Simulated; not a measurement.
# Monolayer T-HfS2 in a field along the normal: induced dipole (PBEsol)

A gate puts a field across monolayer T-HfS2. How large is the induced dipole, and what happens to the gap?

All values are computed: unnamed code, PBEsol, plane waves, no spin–orbit coupling; sawtooth field with a dipole correction, atoms held at their zero-field places, cell area 11.47 Å². The field is the one in the vacuum. Energy changes count from the zero-field run.

| field (V/Å) | dipole (e·Å) | energy change (meV) | gap on the path (eV) |
| --- | --- | --- | --- |
| 0.05 | 0.015 | -0.4 | 1.26 |
| 0.1 | 0.029 | -1.5 | 1.26 |
| 0.2 | ? | ? | ? |
| 0.3 | 0.088 | -13.3 | 1.26 |
| 0.4 | 0.118 | -23.6 | 1.26 |

**Fit.** A least-squares line through the shown values, as rounded, is dipole = 0.000 + 0.295 × field (V/Å); it misses them by 0.001 e·Å at most. The fit misses the rows by 0.000 e·Å on average, and their plain mean by 0.040 e·Å, so the fit does better. The slope is the electronic polarisability of the cell, α = 0.295 e·Å²/V. It also sets the energy, −αF²/2 for a sheet without a dipole of its own: -23.6 meV at 0.4 V/Å. From the weakest to the strongest field the gap on the path changes by +0.00 eV.

**The withheld row.** The prediction is 0.000 + 0.295 × (0.2) = 0.059 e·Å. The run gave dipole 0.059 e·Å, energy change -5.9 meV, gap on the path 1.26 eV. The miss in dipole is +0.000 e·Å, within the scatter of the fitted rows. The mean of the shown rows would have missed by -0.003 e·Å.

Ions don't move, so the lattice part of the screening is missing; semilocal functionals overestimate polarisabilities somewhat.

Measured cost of this study's runs, whether or not they are used above (HfS2, 3 atoms, cutoff 420 eV), all on 4 threads of Arm Neoverse V1, shared host:

| run | level | k-mesh | runs | wall time |
| --- | --- | --- | --- | --- |
| relaxation of atoms | PBEsol+D3(BJ) | 6×6×1 | 1 | 3.4 s |
| SCF, states at listed k-points and DOS | PBEsol | 12×12×1 | 1 | 5.5 s |
| SCF and bands | PBEsol | 12×12×1 | 5 | 11 to 18 s each |
